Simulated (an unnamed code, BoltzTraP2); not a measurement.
## Strain and the band edges of C (Diamond)

Wanted: volume and shear deformation potentials of C (Diamond), with elastic constants from the same runs.

Main program and level: unnamed code; DFT PBEsol, scalar-relativistic, plane waves, PAW.

### Step 1. Set-up

Symmetry: Fd-3m, No. 227, cubic system. Conventional cell: a = 3.567 Å, b = 3.567 Å, c = 3.567 Å, α = 90.00°, β = 90.00°, γ = 90.00°. Nearest to C lie 4 C at 1.54 Å.

### Step 2. Run at the given cell

The cell keeps its given size, so that the results do not carry the functional's error in volume. Symmetry or small forces leave the ions in place.

input.yaml

```yaml
crystal:
  lattice:
    - [0.0, 1.78337, 1.78337]
    - [1.78337, 0.0, 1.78337]
    - [1.78337, 1.78337, 0.0]
  atoms:
    - { symbol: C, position: [0.5, 0.5, 0.5] }
    - { symbol: C, position: [0.75, 0.75, 0.75] }
kpoints:
  mp_grid: { grid: [12, 12, 12] }
hamiltonian:
  xc: pbesol
scf:
  occupations: { method: gaussian, width: 0.02 }
output:
  forces: true
  stress: true
  eigenvalues: true
  populations: true
  write_density: true
  write_potential: true
  elf: true
  volumetric_format: npy
```

Launch:

```sh
$ dft run input.yaml --threads 4 --pin off --max-ram 9216MiB --backend cpu --events-out ev --progress --plain --runs-dir out
```

Numbers of over 12 decimals in the logs are rounded to 6 here.

Log:

```text
Engine: dft, x86_64-unknown-linux-gnu
Pseudopotentials: kind: paw
Pseudopotential: C, paw, valence charge 4, recommended cutoff 420 eV (normal), C.paw
Functional definition: PBEsol
  exchange = pbesol_x
  correlation = pbesol_c
Crystal: 2 atoms, lattice volume = 11.344 Å³
[...]
k-point 1: bands = ["-8.0389", "12.0540", "12.9634", "12.9634", "19.2557", "19.2557", "19.5491", "26.7588"]
  k-point 2: bands = ["-7.4630", "9.5120", "12.2568", "12.2568", "20.1763", "20.1763", "20.6383", "27.2061"]
  k-point 71: bands = ["1.3311", "1.3311", "4.8734", "4.8734", "23.7490", "23.7490", "25.5758", "25.5758"]
--- Löwdin populations: 2 sites ---
  site symbol       q [e]
     0      C      3.9872
     1      C      3.9872
  spilling = 0.003212 (of n_electrons = 8.000000)
[key lines of the parts left out:]
SCF converged after 6 iterations
Free energy (F): -493.334133 eV
Fermi energy:    15.310175 eV
P = ⅓ Tr σ = -4.8003 GPa (-48.003 kbar)
```

Elapsed: 0.27 s, on 4 threads of Intel Xeon Platinum 8559C (Emerald Rapids), shared host; peak memory 0.32 GiB; 0.61 s of CPU time.

This step gave:

- free energy: -493.3341 eV
- pressure: -4.800 GPa
- energy per atom: -246.6671 eV
- volume per atom: 5.672 Å³
- VBM k: 0, 0, 0
- CBM k: 0, 0.3333, 0.3333
- gap on the ground-state mesh: 4.040 eV
- direct gap on the ground-state mesh: 5.540 eV

At this level the gap is 4.04 eV on the k-mesh of the self-consistent run, which can miss the band edges.

### Step 3. Effective masses

The curvature is taken from levels at small steps around each extremum, in 13 directions and at two step lengths.

input.yaml, the sections that differ from step 2:

```yaml
scf:
  occupations: { method: gaussian, width: 0.01 }
  n_extra_bands: 8
output:
  eigenvalues: true
  eigenstates:
    kpoints:
      - [0.0, 0.367020809, 0.367020809]
      - [0.0, 0.369291466, 0.369291466]
      - [0.002270657, 0.367020809, 0.369291466]
      - [0.002270657, 0.369291466, 0.367020809]
      - [0.001605597, 0.368626406, 0.370232003]
      - [-0.001605597, 0.368626406, 0.367020809]
      - [0.001605597, 0.370232003, 0.368626406]
      - [-0.001605597, 0.367020809, 0.368626406]
      [... 98 more points cut here ...]
checkpoint:
  read: start.run
  write: ck
  compress: false
  write_wavefunctions: false
  write_every: 100000
# crystal, kpoints, hamiltonian: as in step 2
```

Log:

```text
Warning: checkpoint.read: basis.xc_grid differs: saved 2, current 1 (points along each axis for each point of the dense box; where the key is left out runs that use forces, runs that use the stress, dielectric runs by a finite field, finite-displacement phonons, runs of phonons.displacement_patterns under a GGA or a meta-GGA, phonons by method: dfpt, dielectric runs by the response, runs on support functions, runs on [...]
[...]
Fermi energy:    15.310201 eV
[...]
--- Band table (eV; the first three rows and the last of 72) ---
  k-point 0: bands = [-8.2317, 13.2901, 13.2901, 13.2901, 18.8301, 18.8301, 18.8301, 26.6025, ... 4 higher]
  k-point 1: bands = [-8.0389, 12.0540, 12.9634, 12.9634, 19.2557, 19.2557, 19.5491, 26.7588, ... 4 higher]
  k-point 2: bands = [-7.4630, 9.5120, 12.2568, 12.2568, 20.1763, 20.1763, 20.6383, 27.2061, ... 4 higher]
  k-point 71: bands = [1.3311, 1.3311, 4.8734, 4.8734, 23.7490, 23.7490, 25.5758, 25.5758, ... 4 higher]
[key lines of the parts left out:]
SCF converged after 6 iterations
Free energy (F): -493.334133 eV
```

Wall time 0.37 s (4 threads); peak memory 0.3 GiB.

Numbers from this step:

| Item | Value |
| --- | --- |
| gap | 4.008 eV |
| least direct gap at the extrema | 5.54 eV |

Principal masses from central differences at 0.008 and 0.03 1/Å; none where several bands meet, where no mass tensor could be fitted or where the gap at the point is too small for a parabola. Band extrema:

| band | point | k1 | k2 | k3 | valleys in the zone | degeneracy | E - E_VBM (eV) | direct gap there (eV) | m1 (m_e) | m2 (m_e) | m3 (m_e) | DOS mass of one valley (m_e) | conductivity mass (m_e) | non-parabolicity (1/eV) |
| --- | --- | --- | --- | --- | --- | --- | --- | --- | --- | --- | --- | --- | --- | --- |
| conduction | Γ-X 0.73 | 0 | 0.367 | 0.367 | 6 | 1 | 4.008 | 9.716 | 0.286 | 0.286 | 1.61 | 0.51 | 0.395 | - |
| valence | Γ | 0 | 0 | 0 | 1 | 3 | 0 | 5.54 | - | - | - | - | - | - |

The refined gap is 4.008 eV, 32 meV under the value on the ground-state mesh, which misses an extremum. The valence top is threefold here, which spin–orbit coupling would split.

### Step 4. Strained cell: uniform, +0.5 %

Uniform scaling of the cell gives the volume potentials and the stiffness against it.

input.yaml

```yaml
crystal:
  lattice:
    - [0.0, 1.79228685, 1.79228685]
    - [1.79228685, 0.0, 1.79228685]
    - [1.79228685, 1.79228685, 0.0]
  atoms:
    - { symbol: C, position: [0.5, 0.5, 0.5] }
    - { symbol: C, position: [0.75, 0.75, 0.75] }
kpoints:
  mp_grid: { grid: [8, 8, 8] }
hamiltonian:
  xc: pbesol
scf:
  occupations: { method: gaussian, width: 0.01 }
  n_extra_bands: 8
output:
  forces: true
  stress: true
  eigenvalues: true
  eigenstates:
    kpoints:
      - [0.0, 0.367020809, 0.367020809]
      - [0.367020809, 0.0, 0.367020809]
      - [0.367020809, 0.367020809, 0.0]
      - [0.0, 0.0, 0.0]
  write_potential: true
  volumetric_format: npy
```

Log:

```text
[...]
Crystal: 2 atoms, lattice volume = 11.515 Å³
Basis set: ecut = 420 eV, 229 PW (Γ), exchange–correlation on 36×36×36 points (8 copies of the dense FFT grid, shifted against one another)
Bands: 12, of which v1, the nominal top of the filled ones, is band 4 counted from 1 (3 counted from 0)
Symmetry: 48 space group operations
[...]
k-points: 29 of 512
[...]
--- Band table (eV; the first three rows and the last of 29) ---
  k-point 0: bands = [-8.2996, 13.0231, 13.0231, 13.0231, 18.5214, 18.5214, 18.5214, 25.9976, ... 4 higher]
  k-point 1: bands = [-7.8708, 10.6190, 12.3724, 12.3724, 19.3701, 19.3701, 19.7761, 26.3709, ... 4 higher]
  k-point 2: bands = [-6.5974, 6.4690, 11.2888, 11.2888, 20.6921, 20.6921, 20.9873, 27.3189, ... 4 higher]
  k-point 28: bands = [1.1442, 1.1442, 4.7344, 4.7344, 23.4144, 23.4144, 25.1167, 25.1167, ... 4 higher]
[key lines of the parts left out:]
SCF converged after 6 iterations
Free energy (F): -493.324824 eV
Fermi energy:    15.011196 eV
P = ⅓ Tr σ = -11.0672 GPa (-110.672 kbar)
```

It took 0.25 s on 4 threads; peak memory 0.31 GiB.

A gap read on the k-mesh alone can miss the band edges.

From the run's Fermi level; bands 1 to 4 are filled. Levels at the listed points:

| k1 | k2 | k3 | band 2 (eV) | band 3 (eV) | band 4 (eV) | band 5 (eV) | band 6 (eV) | band 7 (eV) |
| --- | --- | --- | --- | --- | --- | --- | --- | --- |
| 0 | 0.367 | 0.367 | -10.24 | -7.614 | -7.614 | 1.986 | 4.697 | 12.71 |
| 0.367 | 0 | 0.367 | -10.24 | -7.614 | -7.614 | 1.986 | 4.697 | 12.71 |
| 0.367 | 0.367 | 0 | -10.24 | -7.614 | -7.614 | 1.986 | 4.697 | 12.71 |
| 0 | 0 | 0 | -1.988 | -1.988 | -1.988 | 3.51 | 3.51 | 3.51 |

The pressure is -11.07 GPa.

### Step 5. Strained cell: uniform, -0.5 %

The opposite sign, so that central differences cancel the even orders.

Changes to input.yaml since step 4:

```diff
@@ -2,5 +2,5 @@
   lattice:
-    - [0.0, 1.79228685, 1.79228685]
-    - [1.79228685, 0.0, 1.79228685]
-    - [1.79228685, 1.79228685, 0.0]
+    - [0.0, 1.77445315, 1.77445315]
+    - [1.77445315, 0.0, 1.77445315]
+    - [1.77445315, 1.77445315, 0.0]
   atoms:
```

Log:

```text
[...]
Crystal: 2 atoms, lattice volume = 11.174 Å³
Basis set: ecut = 420 eV, 229 PW (Γ), exchange–correlation on 36×36×36 points (8 copies of the dense FFT grid, shifted against one another)
Bands: 12, of which v1, the nominal top of the filled ones, is band 4 counted from 1 (3 counted from 0)
Symmetry: 48 space group operations
[...]
k-points: 29 of 512
[...]
--- Band table (eV; the first three rows and the last of 29) ---
  k-point 0: bands = [-8.1619, 13.5626, 13.5626, 13.5626, 19.1444, 19.1444, 19.1444, 27.2178, ... 4 higher]
  k-point 1: bands = [-7.7242, 11.1040, 12.8936, 12.8936, 20.0218, 20.0218, 20.4699, 27.5392, ... 4 higher]
  k-point 2: bands = [-6.4237, 6.8676, 11.7788, 11.7788, 21.3740, 21.3740, 21.8061, 28.3401, ... 4 higher]
  k-point 28: bands = [1.5221, 1.5221, 5.0160, 5.0160, 24.0908, 24.0908, 26.0446, 26.0446, ... 4 higher]
[key lines of the parts left out:]
SCF converged after 6 iterations
Free energy (F): -493.334707 eV
Fermi energy:    15.584603 eV
P = ⅓ Tr σ = 1.8950 GPa (18.950 kbar)
```

Wall time 0.23 s (4 threads); peak memory 0.31 GiB; 0.44 s of CPU time.

From the run's Fermi level; bands 1 to 4 are filled. Levels at the listed points:

| k1 | k2 | k3 | band 2 (eV) | band 3 (eV) | band 4 (eV) | band 5 (eV) | band 6 (eV) | band 7 (eV) |
| --- | --- | --- | --- | --- | --- | --- | --- | --- |
| 0 | 0.367 | 0.367 | -10.38 | -7.813 | -7.813 | 2.02 | 4.753 | 13.05 |
| 0.367 | 0 | 0.367 | -10.38 | -7.813 | -7.813 | 2.02 | 4.753 | 13.05 |
| 0.367 | 0.367 | 0 | -10.38 | -7.813 | -7.813 | 2.02 | 4.753 | 13.05 |
| 0 | 0 | 0 | -2.022 | -2.022 | -2.022 | 3.56 | 3.56 | 3.56 |

The pressure is 1.89 GPa.

The run ends at a pressure of 1.89 GPa.

### Step 6. Strained cell: along z, +0.5 %

A stretch along z lowers the symmetry: it can split degenerate edges and shift valleys on the z axis against those on x and y.

Changes to input.yaml since step 5:

```diff
@@ -2,5 +2,5 @@
   lattice:
-    - [0.0, 1.77445315, 1.77445315]
-    - [1.77445315, 0.0, 1.77445315]
-    - [1.77445315, 1.77445315, 0.0]
+    - [0.0, 1.78337, 1.79228685]
+    - [1.78337, 0.0, 1.79228685]
+    - [1.78337, 1.78337, 0.0]
   atoms:
```

Log:

```text
[...]
Crystal: 2 atoms, lattice volume = 11.400 Å³
Basis set: ecut = 420 eV, 229 PW (Γ), exchange–correlation on 36×36×36 points (8 copies of the dense FFT grid, shifted against one another)
Bands: 12, of which v1, the nominal top of the filled ones, is band 4 counted from 1 (3 counted from 0)
Symmetry: 16 space group operations
[...]
k-points: 59 of 512
[...]
--- Band table (eV; the first three rows and the last of 59) ---
  k-point 0: bands = [-8.2543, 13.1509, 13.2261, 13.2261, 18.7071, 18.7071, 18.7678, 26.4001, ... 4 higher]
  k-point 1: bands = [-7.8225, 10.7787, 12.5169, 12.5723, 19.5685, 19.5975, 20.0098, 26.7564, ... 4 higher]
  k-point 2: bands = [-6.5401, 6.6008, 11.4149, 11.4854, 20.9080, 20.9148, 21.2703, 27.6566, ... 4 higher]
  k-point 58: bands = [0.4065, 0.4065, 6.9366, 6.9366, 17.8751, 17.8751, 29.8751, 29.8751, ... 4 higher]
[key lines of the parts left out:]
SCF converged after 6 iterations
Free energy (F): -493.330632 eV
Fermi energy:    15.193301 eV
P = ⅓ Tr σ = -6.9220 GPa (-69.220 kbar)
```

Wall time 0.28 s (4 threads); peak memory 0.31 GiB.

From the run's Fermi level; bands 1 to 4 are filled. Levels at the listed points:

| k1 | k2 | k3 | band 2 (eV) | band 3 (eV) | band 4 (eV) | band 5 (eV) | band 6 (eV) | band 7 (eV) |
| --- | --- | --- | --- | --- | --- | --- | --- | --- |
| 0 | 0.367 | 0.367 | -10.25 | -7.701 | -7.689 | 1.965 | 4.697 | 12.77 |
| 0.367 | 0 | 0.367 | -10.25 | -7.701 | -7.689 | 1.965 | 4.697 | 12.77 |
| 0.367 | 0.367 | 0 | -10.35 | -7.627 | -7.627 | 2.083 | 4.778 | 12.82 |
| 0 | 0 | 0 | -2.042 | -1.967 | -1.967 | 3.514 | 3.514 | 3.575 |

The run ends at a pressure of -6.92 GPa.

### Step 7. Strained cell: along z, -0.5 %

The same strain reversed: the difference of the two runs gives the linear term.

Changes to input.yaml since step 6:

```diff
@@ -2,4 +2,4 @@
   lattice:
-    - [0.0, 1.78337, 1.79228685]
-    - [1.78337, 0.0, 1.79228685]
+    - [0.0, 1.78337, 1.77445315]
+    - [1.78337, 0.0, 1.77445315]
     - [1.78337, 1.78337, 0.0]
```

Log:

```text
[...]
Crystal: 2 atoms, lattice volume = 11.287 Å³
Basis set: ecut = 420 eV, 229 PW (Γ), exchange–correlation on 36×36×36 points (8 copies of the dense FFT grid, shifted against one another)
Bands: 12, of which v1, the nominal top of the filled ones, is band 4 counted from 1 (3 counted from 0)
Symmetry: 16 space group operations
[...]
k-points: 59 of 512
[...]
--- Band table (eV; the first three rows and the last of 59) ---
  k-point 0: bands = [-8.2084, 13.3558, 13.3558, 13.4311, 18.8941, 18.9554, 18.9554, 26.8068, ... 4 higher]
  k-point 1: bands = [-7.7737, 10.9404, 12.6909, 12.7473, 19.7817, 19.8191, 20.2408, 27.1460, ... 4 higher]
  k-point 2: bands = [-6.4822, 6.7336, 11.5775, 11.6485, 21.1307, 21.1480, 21.5417, 27.9970, ... 4 higher]
  k-point 58: bands = [0.6201, 0.6201, 6.9572, 6.9572, 17.9208, 17.9208, 30.2413, 30.2413, ... 4 higher]
[key lines of the parts left out:]
SCF converged after 6 iterations
Free energy (F): -493.333979 eV
Fermi energy:    15.376740 eV
P = ⅓ Tr σ = -2.6023 GPa (-26.023 kbar)
```

Run time: 0.31 s. Hardware: 4 threads; peak memory 0.31 GiB.

From the run's Fermi level; bands 1 to 4 are filled. Levels at the listed points:

| k1 | k2 | k3 | band 2 (eV) | band 3 (eV) | band 4 (eV) | band 5 (eV) | band 6 (eV) | band 7 (eV) |
| --- | --- | --- | --- | --- | --- | --- | --- | --- |
| 0 | 0.367 | 0.367 | -10.35 | -7.714 | -7.702 | 2.064 | 4.778 | 12.88 |
| 0.367 | 0 | 0.367 | -10.35 | -7.714 | -7.702 | 2.064 | 4.778 | 12.88 |
| 0.367 | 0.367 | 0 | -10.26 | -7.777 | -7.777 | 1.944 | 4.695 | 12.96 |
| 0 | 0 | 0 | -2.021 | -2.021 | -1.946 | 3.517 | 3.579 | 3.579 |

The run ends at a pressure of -2.60 GPa.

### Step 8. Strained cell: shear along [111], +0.5 %

A shear along [111] gives the trigonal potential and C44. The ions follow it, since the sublattices can shift against each other.

The cell differs from the one that the last finished run ended in (a 2.516 → 2.535 Å, b 2.516 → 2.535 Å, c 2.522 → 2.535 Å, α 59.9 → 59.3°, β 59.9 → 59.3°, γ 60.2 → 59.3°).

input.yaml, the sections that differ from step 7:

```yaml
crystal:
  lattice:
    - [0.0178337, 1.79228685, 1.79228685]
    - [1.79228685, 0.0178337, 1.79228685]
    - [1.79228685, 1.79228685, 0.0178337]
  atoms:
    - { symbol: C, position: [0.5, 0.5, 0.5] }
    - { symbol: C, position: [0.75, 0.75, 0.75] }
relax:
  adjacent_minimum: "off"
  f_tol: 0.002
  max_steps: 30
# kpoints, hamiltonian, scf, output: as in step 7
```

Log:

```text
[...]
k-point 64: bands = [-2.6083, -0.1710, 10.6128, 10.6128, 21.7723, 21.7723, 22.4560, 28.7927, ... 4 higher]
--- Relaxed structure (3 steps of the walk, 3 accepted, 0 SCFs on fresh bases) ---
  F+E_penalty+E_count = -493.32730625 eV   max|allowed force component| = 2.385e-5 eV/Å
  atoms:
    - { symbol: C, position: [0.500095, 0.500095, 0.500095] }
    - { symbol: C, position: [0.749905, 0.749905, 0.749905] }
[key lines of the parts left out:]
SCF converged after 7 iterations
Free energy (F): -493.327306 eV
Fermi energy:    15.298252 eV
P = ⅓ Tr σ = -4.6553 GPa (-46.553 kbar)
```

It took 0.65 s on 4 threads; peak memory 0.32 GiB.

From the run's Fermi level; bands 1 to 4 are filled. Levels at the listed points:

| k1 | k2 | k3 | band 2 (eV) | band 3 (eV) | band 4 (eV) | band 5 (eV) | band 6 (eV) | band 7 (eV) |
| --- | --- | --- | --- | --- | --- | --- | --- | --- |
| 0 | 0.367 | 0.367 | -10.31 | -7.813 | -7.614 | 1.991 | 4.739 | 12.86 |
| 0.367 | 0 | 0.367 | -10.31 | -7.813 | -7.614 | 1.991 | 4.739 | 12.86 |
| 0.367 | 0.367 | 0 | -10.31 | -7.813 | -7.614 | 1.991 | 4.739 | 12.86 |
| 0 | 0 | 0 | -2.041 | -1.992 | -1.992 | 3.233 | 3.677 | 3.677 |

(Continued in part 2 of 2.)

[Launcher and loader lines and one remark on files are left out of these logs.]

[Logs are printed without paths, hosts, clocks, repeated set-up lines and the standing remarks that a program may print on its own settings, such as how far it seeks lower states.]

[Hosts, paths, dates, database ids (printed as entryN), source tags and the programs' standing remarks are cut or masked in the printed files.]
